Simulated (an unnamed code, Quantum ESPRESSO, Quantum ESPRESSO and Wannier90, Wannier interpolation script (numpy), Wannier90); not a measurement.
# TiW: intrinsic spin Hall effect

Aim: the intrinsic spin Hall conductivity of TiW and its change with filling.

Calculated with Quantum ESPRESSO and Wannier90; PBE, plane waves, spinors with spin–orbit coupling; Wannier interpolation.

## (1) The starting structure

It takes space group Cmmm (No. 65, orthorhombic). The conventional cell has a = 3.187 Å, b = 4.509 Å, c = 4.468 Å, α = 90.00°, β = 90.00°, γ = 90.00°. Nearest to Ti lie 4 W at 2.74 Å and 4 Ti at 2.76 Å. W has 4 Ti at 2.74 Å and 4 W at 2.76 Å nearest. Farther neighbours are not listed.

Coordinates:

```cif
data_structure
_symmetry_space_group_name_H-M 'Cmmm'
_symmetry_Int_Tables_number 65
_cell_length_a 3.1875
_cell_length_b 4.5093
_cell_length_c 4.4681
_cell_angle_alpha 90.000
_cell_angle_beta 90.000
_cell_angle_gamma 90.000
_cell_volume 64.22
loop_
_atom_site_label
_atom_site_type_symbol
_atom_site_symmetry_multiplicity
_atom_site_Wyckoff_symbol
_atom_site_fract_x
_atom_site_fract_y
_atom_site_fract_z
_atom_site_occupancy
Ti1 Ti 2 a 0.00000 0.00000 0.00000 1
W1 W 2 c 0.50000 0.00000 0.50000 1
```

The cell is taken from the Materials Project. The cell comes from a database of computed structures and need not be a phase that has been made.

## (2) Self-consistent run

A spin Hall current needs spin–orbit coupling here, so the states are spinors from the start. The run fixes the density and the energy scale for the windows of the Wannier step.

Contents of scf.in:

```
&control
  calculation = 'scf', prefix = 'w', outdir = './tmp', pseudo_dir = './pseudo'
/
&system
  ibrav = 0, nat = 2, ntyp = 2
  ecutwfc = 57
  occupations = 'smearing', smearing = 'gauss', degauss = 0.009996
  nbnd = 55
  noncolin = .true., lspinorb = .true.
/
&electrons
  conv_thr = 1e-09, mixing_beta = 0.4, mixing_mode = 'plain', electron_maxstep = 100
/
CELL_PARAMETERS angstrom
 1.59372522 -2.25463434 0.00000000
 1.59372522 2.25463434 0.00000000
 0.00000000 0.00000000 4.46811680
ATOMIC_SPECIES
 Ti 1.0 Ti.upf
 W 1.0 W.upf
ATOMIC_POSITIONS crystal
 Ti 0.00000000 0.00000000 0.00000000
 W 0.50000000 0.50000000 0.50000000
K_POINTS automatic
 8 8 5 0 0 0
```

The run is started by

```
> OMP_NUM_THREADS=1 mpirun -n 2 pw.x -nk 2 -in scf.in > scf.out
```

What it wrote:

```text
[excerpt: banner, timings and solver notes left out]
Program PWSCF v.7.5 starts
     bravais-lattice index     =            0
     lattice parameter (alat)  =       5.2176  a.u.
     unit-cell volume          =     216.6909 (a.u.)^3
     number of atoms/cell      =            2
     number of atomic types    =            2
     number of electrons       =        26.00
     number of Kohn-Sham states=           55
     kinetic-energy cutoff     =      57.0000  Ry
     charge density cutoff     =     228.0000  Ry
     scf convergence threshold =      1.0E-09
     mixing beta               =       0.4000
     number of iterations used =            8  plain     mixing
     Exchange-correlation= PBE
                           (   1   4   3   4   0   0   0)
     Non magnetic calculation with spin-orbit
     celldm(1)=   5.217607  celldm(2)=   0.000000  celldm(3)=   0.000000
     celldm(4)=   0.000000  celldm(5)=   0.000000  celldm(6)=   0.000000
     crystal axes: (cart. coord. in units of alat)
               a(1) = (   0.577219  -0.816589   0.000000 )
               a(2) = (   0.577219   0.816589   0.000000 )
               a(3) = (   0.000000   0.000000   1.618274 )
     reciprocal axes: (cart. coord. in units 2 pi/alat)
               b(1) = (  0.866222 -0.612303  0.000000 )
               b(2) = (  0.866222  0.612303 -0.000000 )
               b(3) = ( -0.000000  0.000000  0.617942 )
     PseudoPot. # 1 for Ti read from file:
     ./pseudo/Ti.upf
     Pseudo is Norm-conserving + core correction, Zval = 12.0
     Generated using ONCVPSP code by D. R. Hamann
     PseudoPot. # 2 for W  read from file:
     ./pseudo/W.upf
     Pseudo is Norm-conserving + core correction, Zval = 14.0
     Generated using ONCVPSP code by D. R. Hamann
     atomic species   valence    mass     pseudopotential
     Ti               12.00     1.00000     Ti( 1.00)
     W                14.00     1.00000     W ( 1.00)
      8 Sym. Ops., with inversion, found
   Cartesian axes
     site n.     atom                  positions (alat units)
         1        Ti     tau(   1) = (   0.0000000   0.0000000   0.0000000  )
         2        W      tau(   2) = (   0.5772194   0.0000000   0.8091369  )
     number of k points=    63  Gaussian smearing, width (Ry)=  0.0100
                       cart. coord. in units 2pi/alat
        k(    1) = (   0.0000000   0.0000000   0.0000000), wk =   0.0031250
        k(    2) = (   0.0000000   0.0000000   0.1235885), wk =   0.0062500
[... cut ...]
   -16.8677 -16.8677 -15.2840 -15.2840 -14.6928 -14.6928 -14.3707 -14.3707
    13.3397  13.3397  14.1861  14.1861  14.6843  14.6843  16.3232  16.3232
    19.1799  19.1799  20.9832  20.9832  21.5512  21.5512  22.3260  22.3260
    22.7557  22.7557  22.9778  22.9778  24.2951  24.2951  25.9357  25.9357
    27.2254  27.2254  27.3083  27.3083  28.7383  28.7383  31.1677  31.1677
    35.2599  35.2599  35.9660  35.9660  36.5935  36.5936  37.3703
          k =-0.8662 0.0000 0.1236 (  1586 PWs)   bands (ev):
   -55.0962 -55.0962 -38.3099 -38.3099 -26.7072 -26.7072 -17.2898 -17.2898
   -16.8543 -16.8543 -15.2941 -15.2941 -14.6952 -14.6952 -14.3902 -14.3902
    13.5543  13.5543  14.4176  14.4176  15.0495  15.0495  16.6983  16.6983
    18.2070  18.2070  20.3908  20.3908  21.5423  21.5423  21.8453  21.8453
    22.3392  22.3392  22.6561  22.6561  24.2559  24.2559  26.3023  26.3023
    27.2536  27.2536  28.2674  28.2674  28.7510  28.7510  31.7091  31.7091
    34.5285  34.5285  36.6432  36.6432  36.8054  36.8054  37.7594
          k =-0.8662 0.0000 0.2472 (  1580 PWs)   bands (ev):
   -55.0962 -55.0962 -38.3103 -38.3103 -26.7061 -26.7061 -17.2787 -17.2787
   -16.8319 -16.8319 -15.3108 -15.3108 -14.6991 -14.6991 -14.4220 -14.4220
    13.9445  13.9445  14.9840  14.9840  15.9022  15.9022  16.9725  16.9725
    17.7228  17.7228  19.3495  19.3495  19.7163  19.7163  20.1284  20.1284
    22.3585  22.3585  24.1493  24.1493  24.3345  24.3345  25.9398  25.9398
    27.2594  27.2594  28.7194  28.7194  30.3444  30.3444  32.5933  32.5933
    32.9042  32.9042  35.9849  35.9849  36.8575  36.8575  40.8356
     the Fermi energy is    17.8977 ev
!    total energy              =    -270.68850205 Ry
     estimated scf accuracy    <          2.1E-10 Ry
     smearing contrib. (-TS)   =      -0.00220503 Ry
     internal energy E=F+TS    =    -270.68629703 Ry
     The total energy is F=E-TS. E is the sum of the following terms:
     one-electron contribution =     -54.19199476 Ry
     hartree contribution      =      39.52473457 Ry
     xc contribution           =     -50.72850186 Ry
     ewald contribution        =    -205.29053498 Ry
     convergence has been achieved in  10 iterations
     XML data file, charge density, pseudopotentials, collected wavefunctions
     Called by init_run:
     Called by electrons:
     Called by c_bands:
     Called by *egterg:
     Called by h_psi:
                                        0.00s GPU  (    1347 calls)
     General routines
     Parallel routines
=------------------------------------------------------------------------------=
   JOB DONE.
=------------------------------------------------------------------------------=
=------------------------------------------------------------------------------=
   JOB DONE.
=------------------------------------------------------------------------------=
```

Wall time 74 s (2 MPI ranks of Arm Neoverse V2, shared host).

This step gave:

```yaml
fermi_energy: 17.90 eV
```

The run, held to time reversal, converged; its Fermi energy lies at 17.90 eV on this program's zero.

## (3) Reference path

A path that lies mostly off the mesh serves as the test of the interpolation.

Contents of bands.in:

```
&control
  calculation = 'bands', prefix = 'w', outdir = './tmp', pseudo_dir = './pseudo', verbosity = 'low'
/
&system
  ibrav = 0, nat = 2, ntyp = 2
  ecutwfc = 57
  occupations = 'smearing', smearing = 'gauss', degauss = 0.009996
  nbnd = 55
  noncolin = .true., lspinorb = .true.
/
&electrons
  conv_thr = 1e-09, mixing_beta = 0.4, mixing_mode = 'plain', electron_maxstep = 100, diago_full_acc = .true.
/
CELL_PARAMETERS angstrom
 1.59372522 -2.25463434 0.00000000
 1.59372522 2.25463434 0.00000000
 0.00000000 0.00000000 4.46811680
ATOMIC_SPECIES
 Ti 1.0 Ti.upf
 W 1.0 W.upf
ATOMIC_POSITIONS crystal
 Ti 0.00000000 0.00000000 0.00000000
 W 0.50000000 0.50000000 0.50000000
K_POINTS crystal_b
6
 0.00000000 0.00000000 0.00000000 10
 -0.50000000 0.50000000 0.00000000 10
 -0.37491502 0.62508498 0.00000000 10
 0.37491502 0.37491502 0.00000000 10
 0.00000000 0.00000000 0.00000000 10
 0.00000000 0.00000000 0.50000000 10
```

The run is started by

```
> OMP_NUM_THREADS=1 mpirun -n 2 pw.x -nk 2 -in bands.in > bands.out
```

What it wrote:

```text
[excerpt: banner, timings and solver notes left out]
[banner, memory and clock lines left out]
     bravais-lattice index     =            0
     lattice parameter (alat)  =       5.2176  a.u.
     unit-cell volume          =     216.6909 (a.u.)^3
     number of atoms/cell      =            2
     number of atomic types    =            2
     number of electrons       =        26.00
     number of Kohn-Sham states=           55
     kinetic-energy cutoff     =      57.0000  Ry
     charge density cutoff     =     228.0000  Ry
     Exchange-correlation= PBE
[...]
-55.2043 -55.2043 -38.4574 -38.4574 -26.4397 -26.4397 -16.7546 -16.7546
   -16.3352 -16.3352 -15.0014 -15.0014 -14.3869 -14.3869 -14.2056 -14.2056
    11.5905  11.5905  13.8184  13.8184  16.2272  16.2272  17.0437  17.0437
    18.0894  18.0894  18.3649  18.3649  20.2215  20.2215  20.4574  20.4574
    20.4762  20.4762  20.5285  20.5285  20.9820  20.9820  21.3173  21.3173
    32.1992  32.1992  32.6060  32.6060  35.0778  35.0778  35.7712  35.7712
    36.1835  36.1835  39.6600  39.6600  39.7153  39.7153  41.0374
     XML data file, pseudopotentials, collected wavefunctions
                                        0.00s GPU  (    1059 calls)
                                        0.00s GPU  (    1059 calls)
```

Run time: 45 s. Hardware: 2 MPI ranks.

## (4) States on the Wannier mesh

This interface needs every point of a uniform mesh, without symmetry, and many empty states for the outer window.

Contents of nscf.in:

```
&control
  calculation = 'nscf', prefix = 'w', outdir = './tmp', pseudo_dir = './pseudo', verbosity = 'low'
/
&system
  ibrav = 0, nat = 2, ntyp = 2
  ecutwfc = 57
  occupations = 'smearing', smearing = 'gauss', degauss = 0.009996
  nbnd = 90
  noncolin = .true., lspinorb = .true.
  nosym = .true., noinv = .true.
/
&electrons
  conv_thr = 1e-09, mixing_beta = 0.4, mixing_mode = 'plain', electron_maxstep = 100, diago_full_acc = .true.
/
CELL_PARAMETERS angstrom
 1.59372522 -2.25463434 0.00000000
 1.59372522 2.25463434 0.00000000
 0.00000000 0.00000000 4.46811680
ATOMIC_SPECIES
 Ti 1.0 Ti.upf
 W 1.0 W.upf
ATOMIC_POSITIONS crystal
 Ti 0.00000000 0.00000000 0.00000000
 W 0.50000000 0.50000000 0.50000000
K_POINTS crystal
75
 0.0000000000 0.0000000000 0.0000000000 0.01333333
 0.0000000000 0.0000000000 0.3333333333 0.01333333
 0.0000000000 0.0000000000 0.6666666667 0.01333333
 ... (the rest of the uniform mesh)
```

The run is started by

```
> OMP_NUM_THREADS=1 mpirun -n 2 pw.x -nk 2 -in nscf.in > nscf.out
```

What it wrote:

```text
[excerpt: banner, timings and solver notes left out]
[banner, memory and clock lines left out]
     bravais-lattice index     =            0
     lattice parameter (alat)  =       5.2176  a.u.
     unit-cell volume          =     216.6909 (a.u.)^3
     number of atoms/cell      =            2
     number of atomic types    =            2
     number of electrons       =        26.00
     number of Kohn-Sham states=           90
     kinetic-energy cutoff     =      57.0000  Ry
     charge density cutoff     =     228.0000  Ry
[...]
42.0735  42.0735  44.8832  44.8832  45.3887  45.3887  45.8115  45.8115
    46.4342  46.4342  48.8679  48.8679  49.0708  49.0708  49.8467  49.8467
    52.3667  52.3667  52.7598  52.7598  54.1729  54.1729  55.2897  55.2897
    56.7474  56.7474  57.4453  57.4453  57.5459  57.5459  60.3338  60.3338
    62.5628  62.5628
     the Fermi energy is    17.9887 ev
     (compare with:    17.8977 eV, computed in scf)
     XML data file, pseudopotentials, collected wavefunctions
                                        0.00s GPU  (    1642 calls)
                                        0.00s GPU  (    1642 calls)
```

Wall time 2.4 min (2 MPI ranks).

## (5) The interface to Wannier90

Overlaps between neighbouring points give spreads and the position operator; the spin matrices serve the spin current.

Contents of pw2wan.in:

```
&inputpp
  outdir = './tmp', prefix = 'w', seedname = 'w'
  write_mmn = .true., write_amn = .true., write_spn = .true., spn_formatted = .true.
/
```

The run is started by

```
> OMP_NUM_THREADS=1 mpirun -n 2 pw2wannier90.x -in pw2wan.in > pw2wannier90.out
```

What it wrote:

```text
[excerpt: banner, timings and solver notes left out]
[banner, memory and clock lines left out]
     Reading nscf_save data
     ./tmp/w.save/
     IMPORTANT: XC functional enforced from input :
     Exchange-correlation= PBE
                           (   1   4   3   4   0   0   0)
     Any further DFT definition will be discarded
     Please, verify this is what you really want
     Reading collected, re-writing distributed wavefunctions
      Spin CASE ( non-collinear )
  Wannier mode is: standalone
  -----------------
  *** Reading nnkp
  -----------------
[...]
0.000000    0.000000    0.000000  1  1  1    1.000000
[... cut ...]
  *** Compute  A projections
  Number of local k points =       75
  AMN calculated
  ---------------
  *** Compute  M
  ---------------
  Number of local k points =       75
  MMN calculated
  ------------------
  *** Compute  Spin
  ------------------
  Number of local k points =       75
  SPIN calculated
  *** Orbital terms are not computed
  *** SHC terms are not computed
  ----------------
  *** Write bands
  ----------------
  *** Plot info is not printed
  *** Parity info is not printed
  ------------
  *** Stop pp
  ------------
     Internal routines:
     Internal routines:
```

Wall time 31 s (2 MPI ranks); 61 s of CPU time.

## (6) Subspace and localisation

Wannier90 first disentangles the subspace, then fixes the gauge.

Contents of w.win:

```
num_wann = 36
num_bands = 74
exclude_bands = 1-16
dis_win_max = 60.51
dis_froz_max = 20.9
dis_num_iter = 200
dis_conv_tol = 1e-7
dis_mix_ratio = 0.8
num_iter = 200
conv_tol = 1e-6
conv_window = 4
num_print_cycles = 50
guiding_centres = true
spinors = true
spn_formatted = true
write_u_matrices = true
begin projections
f=0.000000,0.000000,0.000000:s;p;d
f=0.500000,0.500000,0.500000:s;p;d
end projections
begin unit_cell_cart
ang
 1.59372522 -2.25463434 0.00000000
 1.59372522 2.25463434 0.00000000
 0.00000000 0.00000000 4.46811680
end unit_cell_cart
begin atoms_frac
Ti 0.00000000 0.00000000 0.00000000
W 0.50000000 0.50000000 0.50000000
end atoms_frac
mp_grid = 5 5 3
begin kpoints
 0.0000000000 0.0000000000 0.0000000000
 0.0000000000 0.0000000000 0.3333333333
 0.0000000000 0.0000000000 0.6666666667
 ... (the rest of the uniform mesh)
end kpoints
```

The run is started by

```
> OMP_NUM_THREADS=1 mpirun -n 2 wannier90.x w > wannier90.out
```

What it wrote:

```text
[excerpt: banners, tables of k-points and intermediate centres left out]
                                    SYSTEM
                                    ------
                              Lattice Vectors (Ang)
                    a_1     1.593725  -2.254634   0.000000
                    a_2     1.593725   2.254634   0.000000
                    a_3     0.000000   0.000000   4.468117
                   Unit Cell Volume:      32.11028  (Ang^3)
                        Reciprocal-Space Vectors (Ang^-1)
                    b_1     1.971226  -1.393393   0.000000
                    b_2     1.971226   1.393393  -0.000000
                    b_3    -0.000000   0.000000   1.406227
 *----------------------------------------------------------------------------*
 |   Site       Fractional Coordinate          Cartesian Coordinate (Ang)     |
 +----------------------------------------------------------------------------+
 | ti   1   0.00000   0.00000   0.00000   |    0.00000   0.00000   0.00000    |
 | w    1   0.50000   0.50000   0.50000   |    1.59373   0.00000   2.23406    |
 *----------------------------------------------------------------------------*
                                ------------
                                K-POINT GRID
                                ------------
             Grid size =  5 x  5 x  3      Total points =   75
 *---------------------------------- MAIN ------------------------------------*
 |  Number of Wannier Functions               :                36             |
 |  Number of Objective Wannier Functions     :                36             |
 |  Number of input Bloch states              :                74             |
[... cut ...]
  WF centre and spread    4  (  0.000497, -0.298058, -0.624405 )     1.09277085
  WF centre and spread    5  ( -0.771254, -0.001269, -0.000293 )     1.01516308
  WF centre and spread    6  (  0.771338,  0.001171,  0.000030 )     1.02200340
  WF centre and spread    7  (  0.000011, -0.607728, -0.297692 )     1.08545593
  WF centre and spread    8  (  0.000388,  0.619077, -0.261253 )     1.08970539
  WF centre and spread    9  ( -0.000189, -0.298929,  0.609184 )     1.08343149
  WF centre and spread   10  (  0.000481,  0.263383,  0.621481 )     1.08856359
  WF centre and spread   11  ( -0.000085, -0.000004,  0.000085 )     0.75610182
  WF centre and spread   12  (  0.000063,  0.000005, -0.000030 )     0.75617538
  WF centre and spread   13  (  0.000097, -0.012063, -0.026226 )     0.76861896
  WF centre and spread   14  (  0.000061,  0.014244, -0.027069 )     0.77461302
  WF centre and spread   15  ( -0.000173,  0.587815,  0.326292 )     1.07963036
  WF centre and spread   16  (  0.000447, -0.599508,  0.292329 )     1.08274187
  WF centre and spread   17  (  0.000006,  0.000733, -0.000007 )     0.72532268
  WF centre and spread   18  (  0.000085, -0.000648, -0.000005 )     0.72543183
  WF centre and spread   19  (  1.594222, -0.648315,  1.612652 )     1.04076696
  WF centre and spread   20  (  0.739439, -0.000009,  2.234031 )     1.11167188
  WF centre and spread   21  (  1.594276, -0.648644,  2.855057 )     1.03573597
  WF centre and spread   22  (  1.593435, -0.648558,  2.855656 )     1.03623692
  WF centre and spread   23  (  0.738253, -0.000045,  2.233971 )     1.10043018
  WF centre and spread   24  (  2.448953,  0.000056,  2.233962 )     1.09936639
  WF centre and spread   25  (  1.593867,  0.648452,  1.612955 )     1.03712844
  WF centre and spread   26  (  1.593316,  0.648421,  1.612511 )     1.03730858
  WF centre and spread   27  (  1.593721,  0.000008,  2.234022 )     0.98558801
  WF centre and spread   28  (  1.593730, -0.000029,  2.234030 )     0.98534329
  WF centre and spread   29  (  1.593825,  0.000003,  2.234019 )     1.00344341
  WF centre and spread   30  (  1.593625,  0.000004,  2.234037 )     1.00353853
  WF centre and spread   31  (  1.593946,  0.648582,  2.855647 )     1.03460313
  WF centre and spread   32  (  1.593308,  0.648640,  2.855151 )     1.03366999
  WF centre and spread   33  (  2.448258, -0.000114,  2.233931 )     1.11248053
  WF centre and spread   34  (  1.593468, -0.648483,  1.612913 )     1.03803961
  WF centre and spread   35  (  1.593832,  0.000020,  2.234058 )     0.98911236
  WF centre and spread   36  (  1.593618, -0.000029,  2.234058 )     0.98911606
  Sum of centres and spreads ( 28.687447, -0.000056, 40.214902 )    35.92896662
         Spreads (Ang^2)       Omega I      =    30.037011624
        ================       Omega D      =     0.006872682
                               Omega OD     =     5.885082334
    Final Spread (Ang^2)       Omega Total  =    35.928966640
 Writing checkpoint file w.chk... done
 *---------------------------------------------------------------------------*
 |                               PLOTTING                                    |
 *---------------------------------------------------------------------------*
 *===========================================================================*
 *===========================================================================*
 All done: wannier90 exiting
```

Hardware: 2 MPI ranks.

This step gave:

- gauge-invariant spread: 30.04 Å²
- diagonal spread: 0.006873 Å²
- off-diagonal spread: 5.885 Å²
- total spread: 35.93 Å²

(Part 1 of 2 ends here.)

[Logs and program files are shortened in this print: banners, set-up blocks, solver, clock and traceback lines can be left out without a mark of their own.]

[Logs are printed without paths, hosts, clocks, repeated set-up lines and the standing remarks that a program may print on its own settings, such as how far it seeks lower states.]

[Hosts, paths, dates, database ids (printed as entryN), source tags and the programs' standing remarks are cut or masked in the printed files.]

[Where a cell is said to come from a database of computed structures, the database is the Materials Project.]

[Lattice constants of own cells that a recipe calls measured were typed without a cited source.]
